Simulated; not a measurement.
## SrAl2S4 (Cccm): Al_i (6-fold void), q = +3

Aim: the structure, spin and electronic states of Al_i (6-fold void) in SrAl2S4 (Cccm) with charge +3. The model is a cell of 56 host atoms with 1 Al put in.

Method: plane-wave PAW DFT, PBEsol; relaxation and single points of a defect supercell at fixed charge in a uniform background.

## 1. The starting structure

The cell holds 57 atoms: 8 Sr, 17 Al and 32 S. Its edges and angles: a = 14.695 Å, b = 11.978 Å, c = 11.937 Å, α = 75.8°, β = 52.2°, γ = 52.0°. It derives from SrAl2S4 (space group Cccm). Nearest the centre at fractional (0.111, 0.111, 0.889): Al57 at 0.00 Å, S30 at 2.94 Å, S27 at 2.94 Å, Sr3 at 2.97 Å, Sr2 at 2.97 Å, S46 at 3.04 Å, S45 at 3.04 Å, S44 at 3.21 Å. The cell carries charge +3.

The host's dielectric constants go in as inputs: (5.15, 4.65, 4.64) for the electrons alone, (9.32, 8.46, 7.92) with the ions, from a response run on this crystal (DFPT, PBEsol) at that run's own cell.

The cell's shortest repeat is 11.8 Å.

## 2. Relaxing the atoms, PBEsol

Random displacements of about 0.05 Å break the site symmetry at the start, so that the relaxation can reach a distorted minimum if there is one. Forces are taken at one point at (¼, ¼, ¼). The cell holds 3 electrons fewer than the neutral one, with a uniform background that keeps it neutral on the whole.

qp3.relax/input.yaml reads:

```yaml
crystal:
  lattice:
    - [0.0, 10.36681709, 10.41477452]
    - [5.91708563, 0.0, 10.41477452]
    - [5.91708563, 10.36681709, 0.0]
  atoms:
    - { symbol: Sr, position: [0.375, 0.875, 0.125] }
    - { symbol: Sr, position: [0.375, 0.875, 0.625] }
    - { symbol: Sr, position: [0.875, 0.375, 0.125] }
    - { symbol: Sr, position: [0.875, 0.375, 0.625] }
    - { symbol: Sr, position: [0.125, 0.625, 0.375] }
    - { symbol: Sr, position: [0.125, 0.625, 0.875] }
    - { symbol: Sr, position: [0.625, 0.125, 0.375] }
    - { symbol: Sr, position: [0.625, 0.125, 0.875] }
    - { symbol: Al, position: [0.11860939, 0.88139061, 0.11981368] }
    - { symbol: Al, position: [0.11860939, 0.88139061, 0.61981368] }
    - { symbol: Al, position: [0.61860939, 0.38139061, 0.11981368] }
    - { symbol: Al, position: [0.61860939, 0.38139061, 0.61981368] }
    - { symbol: Al, position: [0.38139061, 0.61860939, 0.38018632] }
    - { symbol: Al, position: [0.38139061, 0.61860939, 0.88018632] }
    - { symbol: Al, position: [0.88139061, 0.11860939, 0.38018632] }
    - { symbol: Al, position: [0.88139061, 0.11860939, 0.88018632] }
    - { symbol: Al, position: [0.36981368, 0.13018632, 0.36860939] }
    - { symbol: Al, position: [0.36981368, 0.13018632, 0.86860939] }
    - { symbol: Al, position: [0.86981368, 0.63018632, 0.36860939] }
    - { symbol: Al, position: [0.86981368, 0.63018632, 0.86860939] }
    - { symbol: Al, position: [0.13018632, 0.36981368, 0.13139061] }
    - { symbol: Al, position: [0.13018632, 0.36981368, 0.63139061] }
    - { symbol: Al, position: [0.63018632, 0.86981368, 0.13139061] }
    - { symbol: Al, position: [0.63018632, 0.86981368, 0.63139061] }
    - { symbol: S, position: [0.32363615, 0.67636385, 0.09106717] }
    - { symbol: S, position: [0.32363615, 0.67636385, 0.59106717] }
    - { symbol: S, position: [0.82363615, 0.17636385, 0.09106717] }
    - { symbol: S, position: [0.82363615, 0.17636385, 0.59106717] }
    - { symbol: S, position: [0.17636385, 0.82363615, 0.40893283] }
    - { symbol: S, position: [0.17636385, 0.82363615, 0.90893283] }
    - { symbol: S, position: [0.67636385, 0.32363615, 0.40893283] }
    - { symbol: S, position: [0.67636385, 0.32363615, 0.90893283] }
    - { symbol: S, position: [0.34106717, 0.15893283, 0.07363615] }
    - { symbol: S, position: [0.34106717, 0.15893283, 0.57363615] }
    - { symbol: S, position: [0.84106717, 0.65893283, 0.07363615] }
    - { symbol: S, position: [0.84106717, 0.65893283, 0.57363615] }
    - { symbol: S, position: [0.15893283, 0.34106717, 0.42636385] }
    - { symbol: S, position: [0.15893283, 0.34106717, 0.92636385] }
    - { symbol: S, position: [0.65893283, 0.84106717, 0.42636385] }
    - { symbol: S, position: [0.65893283, 0.84106717, 0.92636385] }
    - { symbol: S, position: [0.41743096, 0.91743096, 0.33256904] }
    - { symbol: S, position: [0.41743096, 0.91743096, 0.83256904] }
    - { symbol: S, position: [0.91743096, 0.41743096, 0.33256904] }
    - { symbol: S, position: [0.91743096, 0.41743096, 0.83256904] }
    - { symbol: S, position: [0.08256904, 0.08256904, 0.16743096] }
    - { symbol: S, position: [0.08256904, 0.08256904, 0.66743096] }
    - { symbol: S, position: [0.58256904, 0.58256904, 0.16743096] }
    - { symbol: S, position: [0.58256904, 0.58256904, 0.66743096] }
    - { symbol: S, position: [0.08256904, 0.58256904, 0.16743096] }
    - { symbol: S, position: [0.08256904, 0.58256904, 0.66743096] }
    - { symbol: S, position: [0.58256904, 0.08256904, 0.16743096] }
    - { symbol: S, position: [0.58256904, 0.08256904, 0.66743096] }
    - { symbol: S, position: [0.41743096, 0.41743096, 0.33256904] }
    - { symbol: S, position: [0.41743096, 0.41743096, 0.83256904] }
    - { symbol: S, position: [0.91743096, 0.91743096, 0.33256904] }
    - { symbol: S, position: [0.91743096, 0.91743096, 0.83256904] }
    - { symbol: Al, position: [0.110877, 0.110877, 0.889123] }
  host:
    repeats: [1, 1, 1]
    atoms:
      - { symbol: Sr, position: [0.375, 0.875, 0.125] }
      - { symbol: Sr, position: [0.375, 0.875, 0.625] }
      # ... 54 more atoms of the perfect host
total_charge: 3
basis:
  ecutwfc: 420
  xc_grid: 2
hamiltonian:
  xc: pbesol
kpoints:
  mp_grid: { grid: [1, 1, 1], shift: [0.25, 0.25, 0.25] }
scf:
  occupations: { method: fixed }
  max_iter: 80
output:
  forces: true
  charged_corrections:
    epsilon: [5.15, 4.65, 4.64]
    static_epsilon: [9.32, 8.46, 7.92]
    defect_position: [0.110877, 0.110877, 0.889123]
relax:
  f_tol: 0.02
  max_steps: 80
  random_displacement: { amplitude: 0.05, seed: 4304 }
checkpoint:
  write: "../qp3.relax.run"
  compress: false
  write_wavefunctions: true
  write_every: 100000
```

Started as:

```
> dft run input.yaml --threads 4 --pin off --max-ram 7536MiB --backend cpu --events-out ev --progress --plain --runs-dir out
```

Numbers of over 12 decimals in the logs are rounded to 6 here.

Log:

```text
[... repeated set-up lines and file paths are left out, and long positions are rounded to six places ...]
Engine: dft, x86_64-unknown-linux-gnu
Pseudopotentials: kind: paw
Pseudopotential: Sr, paw, valence charge 10, recommended cutoff 420 eV (normal), Sr.paw
Pseudopotential: Al, paw, valence charge 3, recommended cutoff 420 eV (normal), Al.paw
Pseudopotential: S, paw, valence charge 6, recommended cutoff 420 eV (normal), S.paw
Functional definition: PBEsol
  exchange = pbesol_x
  correlation = pbesol_c
Crystal: 57 atoms, lattice volume = 1277.713 Å³
Basis set: ecut = 420 eV, 24919 PW (Γ), exchange–correlation on 200×162×160 points (8 copies of the dense FFT grid, shifted against one another)
Bands: 217, of which v1, the nominal top of the filled ones, is band 160 counted from 1 (159 counted from 0)
Symmetry: 1 space group operations
k-points: 1
Non-local potential: Sr, projectors of the file, l = 0: 3, l = 1: 2, l = 2: 2
Non-local potential: Al, projectors of the file, l = 0: 2, l = 1: 2, l = 2: 1
Non-local potential: S, projectors of the file, l = 0: 2, l = 1: 2, l = 2: 2
PAW form: soft (Blöchl's): semilocal exchange-correlation on the pseudo side does not see the compensation charge
PAW frozen core: Sr, regenerated for the run's functional, and the local potential with it (the file was generated under x = pbe(κ = 0.804, μ = 0.219515), c = pbe(β = 0.066725))
PAW frozen core: Al, regenerated for the run's functional, and the local potential with it (the file was generated under x = pbe(κ = 0.804, μ = 0.219515), c = pbe(β = 0.066725))
PAW frozen core: S, regenerated for the run's functional, and the local potential with it (the file was generated under x = pbe(κ = 0.804, μ = 0.219515), c = pbe(β = 0.066725))
PAW one-centre angular grid: Sr, 110 points (default); XC on 64 Gauss nodes
PAW one-centre angular grid: Al, 110 points (default); XC on 64 Gauss nodes
PAW one-centre angular grid: S, 110 points (default); XC on 64 Gauss nodes
Initial density: superposition of atomic densities (neutral atoms scaled as one to the charged cell's electrons: chi_scale 0, normalization atom), corrected by the library's trained network
Initial wavefunctions: pseudopotential atomic-orbital guess
Functional: x = pbesol(κ = 0.804, μ = 0.123457), c = pbesol(β = 0.046)
SCF iter   1: F=—  HF=-65268.727405 eV  |F-HF|=—  |Δ(HF+E_count)|=         —  Δρ=8.93e-3  dr2=5.30e0  ethr=1.77e-3  ⟨swp⟩=6.0  Hψ=764  notcnv=0  defer=55
preconditioner: auto → Resta (q_TF=auto, 2.166 Å⁻¹)  ε∞=3.5  [insulator: Δε(μ)=0.583 eV  Ē_g=11.508 eV  n_scr=192 (ndim 8)  ℏωp=18.1 eV  f_vac=0.031  ε∞_Penn≈3.5]
SCF iter   2: F=—  HF=-65267.766782 eV  |F-HF|=—  |Δ(HF+E_count)|=   9.61e-1  Δρ=6.00e-3  dr2=2.32e0  ethr=1.66e-3  ⟨swp⟩=4.0  Hψ=330  notcnv=0  defer=55
SCF iter   3: F=—  HF=-65267.722567 eV  |F-HF|=—  |Δ(HF+E_count)|=   4.42e-2  Δρ=4.03e-3  dr2=8.77e-1  ethr=7.25e-4  ⟨swp⟩=4.0  Hψ=245  notcnv=0  defer=55
SCF iter   4: F=—  HF=-65267.605133 eV  |F-HF|=—  |Δ(HF+E_count)|=   1.17e-1  Δρ=2.32e-3  dr2=2.90e-1  ethr=2.74e-4  ⟨swp⟩=3.0  Hψ=228  notcnv=0  defer=55
SCF iter   5: F=—  HF=-65267.563081 eV  |F-HF|=—  |Δ(HF+E_count)|=   4.21e-2  Δρ=8.12e-4  dr2=2.44e-2  ethr=9.06e-5  ⟨swp⟩=3.0  Hψ=172  notcnv=0  defer=55
SCF iter   6: F=—  HF=-65267.561387 eV  |F-HF|=—  |Δ(HF+E_count)|=   1.69e-3  Δρ=6.96e-4  dr2=2.34e-2  ethr=7.63e-6  ⟨swp⟩=3.0  Hψ=244  notcnv=0  defer=55
SCF iter   7: F=—  HF=-65267.560352 eV  |F-HF|=—  |Δ(HF+E_count)|=   1.03e-3  Δρ=2.30e-4  dr2=2.38e-3  ethr=7.30e-6  ⟨swp⟩=1.0  Hψ=164  notcnv=0  defer=55
SCF iter   8: F=—  HF=-65267.561162 eV  |F-HF|=—  |Δ(HF+E_count)|=   8.10e-4  Δρ=8.47e-5  dr2=2.30e-4  ethr=7.43e-7  ⟨swp⟩=1.0  Hψ=217  notcnv=0  defer=55
SCF iter   9: F=—  HF=-65267.561166 eV  |F-HF|=—  |Δ(HF+E_count)|=   4.23e-6  Δρ=4.84e-5  dr2=7.95e-5  ethr=7.19e-8  ⟨swp⟩=2.0  Hψ=237  notcnv=0  defer=55
SCF iter  10: F=—  HF=-65267.561182 eV  |F-HF|=—  |Δ(HF+E_count)|=   1.61e-5  Δρ=1.89e-5  dr2=1.47e-5  ethr=2.49e-8  ⟨swp⟩=3.0  Hψ=273  notcnv=0  defer=55
SCF iter  11: F=-65267.561191 eV  HF=-65267.561189 eV  |F-HF|=1.37e-6  |Δ(HF+E_count)|=   6.92e-6  Δρ=8.47e-6  dr2=2.65e-6  ethr=3.12e-9  ⟨swp⟩=4.0  Hψ=615  notcnv=0
SCF 1 converged in 11 iterations: F = -65267.561191 eV  dr2 = 2.65e-6
  greatest PAW one-centre occupation: 0.986 electrons in one spin orbital (limit 2), on the Sr atom at site 6 (counted from 0), in its partial waves of l = 0
relax step   1: F+E_penalty+E_count = -65267.56119078 eV  Δ(F+E_penalty+E_count) = +0.000e0 eV  max|allowed force component| = 1.826e0 eV/Å  Δτ_max = 0.0000 Å  (11 SCF iters, dr2 threshold 1.00e-5 eV, accepted)
[... the SCF cycles and remarks between the steps are left out from here to the last step ...]
relax step   2: F+E_penalty+E_count = -65269.09103779 eV  Δ(F+E_penalty+E_count) = -1.530e0 eV  max|allowed force component| = 9.471e-1 eV/Å  Δτ_max = 0.1981 Å  (6 SCF iters, dr2 threshold 1.00e-4 eV, accepted)
relax step   3: F+E_penalty+E_count = -65270.21924148 eV  Δ(F+E_penalty+E_count) = -1.128e0 eV  max|allowed force component| = 8.799e-1 eV/Å  Δτ_max = 0.1979 Å  (6 SCF iters, dr2 threshold 5.61e-5 eV, accepted)
relax step   4: F+E_penalty+E_count = -65270.56028324 eV  Δ(F+E_penalty+E_count) = -3.410e-1 eV  max|allowed force component| = 5.381e-1 eV/Å  Δτ_max = 0.1983 Å  (5 SCF iters, dr2 threshold 1.00e-4 eV, accepted)
relax step   5: F+E_penalty+E_count = -65270.79870766 eV  Δ(F+E_penalty+E_count) = -2.384e-1 eV  max|allowed force component| = 2.526e-1 eV/Å  Δτ_max = 0.1952 Å  (5 SCF iters, dr2 threshold 1.00e-4 eV, accepted)
relax step   6: F+E_penalty+E_count = -65271.02226902 eV  Δ(F+E_penalty+E_count) = -2.236e-1 eV  max|allowed force component| = 2.618e-1 eV/Å  Δτ_max = 0.2000 Å  (6 SCF iters, dr2 threshold 1.41e-5 eV, accepted)
relax step   7: F+E_penalty+E_count = -65271.15237503 eV  Δ(F+E_penalty+E_count) = -1.301e-1 eV  max|allowed force component| = 1.192e-1 eV/Å  Δτ_max = 0.1949 Å  (6 SCF iters, dr2 threshold 1.51e-5 eV, accepted)
relax step   8: F+E_penalty+E_count = -65271.16934763 eV  Δ(F+E_penalty+E_count) = -1.697e-2 eV  max|allowed force component| = 2.405e-1 eV/Å  Δτ_max = 0.0918 Å  (6 SCF iters, dr2 threshold 2.94e-6 eV, accepted)
relax step   9: F+E_penalty+E_count = -65271.19383808 eV  Δ(F+E_penalty+E_count) = -2.449e-2 eV  max|allowed force component| = 1.166e-1 eV/Å  Δτ_max = 0.1205 Å  (5 SCF iters, dr2 threshold 1.20e-5 eV, accepted)
relax step  10: F+E_penalty+E_count = -65271.20250902 eV  Δ(F+E_penalty+E_count) = -8.671e-3 eV  max|allowed force component| = 7.161e-2 eV/Å  Δτ_max = 0.0400 Å  (5 SCF iters, dr2 threshold 3.20e-6 eV, accepted)
relax step  11: F+E_penalty+E_count = -65271.20416226 eV  Δ(F+E_penalty+E_count) = -1.653e-3 eV  max|allowed force component| = 4.380e-2 eV/Å  Δτ_max = 0.0218 Å  (5 SCF iters, dr2 threshold 1.21e-6 eV, accepted)
relax step  12: F+E_penalty+E_count = -65271.20552116 eV  Δ(F+E_penalty+E_count) = -1.359e-3 eV  max|allowed force component| = 1.140e-2 eV/Å  Δτ_max = 0.0100 Å  (5 SCF iters, dr2 threshold 7.18e-7 eV, accepted)
iter 1 solved again at ethr=6.24e-11 eV; its pass at ethr=3.10e-3 eV (dr2=2.00e-7 eV) is discarded
SCF iter   1: F=—  HF=-65271.205521 eV  |F-HF|=—  |Δ(HF+E_count)|=         —  Δρ=3.05e-6  dr2=2.00e-7  ethr=6.24e-11  ⟨swp⟩=1.0  Hψ=500  notcnv=0  defer=50
SCF iter   2: F=-65271.205521 eV  HF=-65271.205521 eV  |F-HF|=5.52e-8  |Δ(HF+E_count)|=   4.79e-7  Δρ=1.69e-6  dr2=5.88e-8  ethr=3.13e-11  ⟨swp⟩=2.0  Hψ=668  notcnv=0
SCF 13 converged in 2 iterations: F = -65271.205521 eV  dr2 = 5.88e-8
relax step  13: F+E_penalty+E_count = -65271.20552122 eV  Δ(F+E_penalty+E_count) = -6.043e-8 eV  max|allowed force component| = 1.141e-2 eV/Å  Δτ_max = 0.0000 Å  (2 SCF iters, accepted)
NSCF: frozen V_eff on 1 k-points
the band table was solved once a step of the walk had ended and its energy, with any forces and stress, was formed, with the checks that follow a solve (1204 applications of the Hamiltonian). They found nothing against the state; [...]
SCF converged after 2 iterations
Free energy (F): -65271.205521 eV
Harris-Foulkes:  -65271.205521 eV  (|F-HF|=5.52e-8)
Internal energy: -65271.205521 eV  (E = F + TS)
E sigma→0 (E₀):  -65271.205521 eV
Fermi energy:    4.660807 eV
--- Per-component energies (eV) ---
  E_band       = -943.246073
  E_kinetic    = 5771.880932
  E_local      = -10185.878389  (includes V_loc(G=0)·N_el)
  E_nonlocal   = 2707.020433
  E_hartree    = 2947.973961
  E_xc         = -5114.391547
  E_vxc        = -4578.082357  (∫ρ·V_xc dr)
  E_paw        = -47580.162781  (= ΣΔE_a)
  E_vpaw       = -554.133376  (= ΣTr[D̂ρ^β])
  E_aug_tail   = -0.000001  (compensation charges beyond the density's cutoff)
  E_ewald      = -13821.030648
  E_core_change = 3.382520  (= ΣΔE_core)
  E_smearing   = -0.000000  (= −TS)
  E_closure    = -0.000000  (closes the sum)
  E_deformation_potential = 37.449638  (in the stress; not in F)
  Σ components = -65271.205521   (vs F -65271.205521, Δ=0.00e0)
--- Forces (eV/Å), atoms counted from 1 ---
  atom   1  Sr    -0.00164821     0.00186215     0.00136874
  atom   2  Sr    -0.00284995    -0.00073903     0.00201804
  atom   3  Sr     0.00119493     0.00283475    -0.00034736
  [... 12 atoms left out ...]
  atom  16  Al    -0.00300151    -0.00070030    -0.00766630
  [... 10 atoms left out ...]
  atom  27  S      0.00045576    -0.00086454     0.00279899
  [... 2 atoms left out ...]
  atom  30  S     -0.00113703    -0.00301321     0.00437889
  [... 11 atoms left out ...]
  atom  42  S      0.00373364    -0.00150063    -0.00316788
  [... 1 atom left out ...]
  atom  44  S      0.00723390    -0.00050307    -0.00320555
  atom  45  S     -0.00501026     0.00007459    -0.00054709
  atom  46  S     -0.00769908     0.00425530     0.00115343
  [... 10 atoms left out ...]
  atom  57  Al     0.00189140     0.00134846    -0.00448791
  max |Σ_I F_I| component: 8.94e-5 eV/Å
--- Charged-cell corrections in eV (Makov–Payne, q = +3.000 e, ε = [9.320, 8.460, 7.920]) ---
  F (periodic)     = -65271.205521  (uncorrected; the corrections below are reported, never added to it)
  E_corr1          = +2.008971  (monopole, q²α_M/2ε̄L, of the cell on which ε is isotropic)
  F Makov-Payne    = -65269.196550  (F + E_corr1; no measured alignment; for a localised charge, not one spread in a band: unchecked)
  no potential alignment in this run, which stands beside a crystal: run the host's input off dft write-host-input, and read the two finished runs by dft place-levels (neither reads a slab, a wire or a sheet, whose cell leaves a vacuum)
--- Band table (eV) ---
  k-point 0: bands = ["-28.7979", "-28.7976", "-28.7942", "-28.7905", [... 209 left out ...] "10.7948", "10.8296", "10.8862", "10.9508"]
--- Relaxed structure (13 steps of the walk, 13 accepted, 0 SCFs on fresh bases) ---
  F+E_penalty+E_count = -65271.20552122 eV   max|allowed force component| = 1.141e-2 eV/Å
  atoms:
    - { symbol: Sr, position: [0.386531, 0.874058, 0.113737] }
    - { symbol: Sr, position: [0.418238, 0.850429, 0.584821] }
    - { symbol: Sr, position: [0.850464, 0.418300, 0.146313] }
    [... 12 atoms left out ...]
    - { symbol: Al, position: [0.857220, 0.118916, 0.888748] }
    [... 10 atoms left out ...]
    - { symbol: S, position: [0.810780, 0.172179, 0.096771] }
    [... 2 atoms left out ...]
    - { symbol: S, position: [0.172249, 0.810571, 0.920464] }
    [... 11 atoms left out ...]
    - { symbol: S, position: [0.415389, 0.918984, 0.824405] }
    [... 1 atom left out ...]
    - { symbol: S, position: [0.917881, 0.416389, 0.841688] }
    - { symbol: S, position: [0.075993, 0.082390, 0.117895] }
    - { symbol: S, position: [0.082543, 0.075682, 0.723684] }
    [... 10 atoms left out ...]
    - { symbol: Al, position: [0.053890, 0.053604, 0.946207] }
```

Run time: 57 s. Hardware: 4 threads of Intel Xeon 6975P-C (Granite Rapids), shared host; peak memory 1.9 GiB; 3.4 min of CPU time.

Step by step:

| step | energy less that of the first step (eV) | largest force component (eV/Å) |
| --- | --- | --- |
| 1 | 0.0000 | 1.8262 |
| 2 | -1.5298 | 0.9471 |
| 3 | -2.6580 | 0.8799 |
| 4 | -2.9991 | 0.5381 |
| 5 | -3.2375 | 0.2526 |
| 6 | -3.4611 | 0.2618 |
| 7 | -3.5912 | 0.1192 |
| 8 | -3.6082 | 0.2405 |
| 9 | -3.6326 | 0.1166 |
| 10 | -3.6413 | 0.0716 |
| 11 | -3.6430 | 0.0438 |
| 12 | -3.6443 | 0.0114 |
| 13 | -3.6443 | 0.0114 |

The atoms that moved most (Å, from the sites as typed, ahead of the random displacement, the mean shift of all atoms taken out):

| atom | dx | dy | dz | length |
| --- | --- | --- | --- | --- |
| Al57 | -0.001 | 0.001 | -1.194 | 1.194 |
| S46 | 0.292 | 0.583 | -0.076 | 0.656 |
| S45 | -0.294 | -0.582 | -0.074 | 0.656 |
| Sr2 | -0.383 | 0.032 | 0.191 | 0.429 |
| Sr3 | 0.382 | -0.033 | 0.192 | 0.429 |
| Al9 | -0.053 | 0.164 | -0.252 | 0.306 |
| Al16 | 0.052 | -0.162 | -0.252 | 0.304 |
| S29 | 0.112 | 0.078 | 0.172 | 0.219 |

The largest force component ends at 0.0114 eV/Å, within the tolerance of 0.02 eV/Å. The energy fell by 3.64 eV, counted from the randomly displaced start.

Neighbours of Al57 at the end:

| atom | distance (Å) |
| --- | --- |
| S30 | 2.267 |
| S27 | 2.267 |
| S45 | 2.393 |
| S46 | 2.393 |
| Al16 | 2.969 |
| Al9 | 2.969 |
| Sr2 | 3.739 |
| Sr3 | 3.740 |
| S42 | 3.750 |
| S44 | 3.759 |

(Continued in part 2 of 2.)

[Logs are printed without paths, hosts, clocks, repeated set-up lines and the standing remarks that a program may print on its own settings, such as how far it seeks lower states.]

[Hosts, paths, dates, database ids (printed as entryN), source tags and the programs' standing remarks are cut or masked in the printed files.]

[A defect's name tells the site on which it was built; relaxed atoms can leave that site.]

[For some hosts the program warned that the k-mesh of the response run may be too coarse for force constants and the static dielectric constant; such warnings are not shown here.]
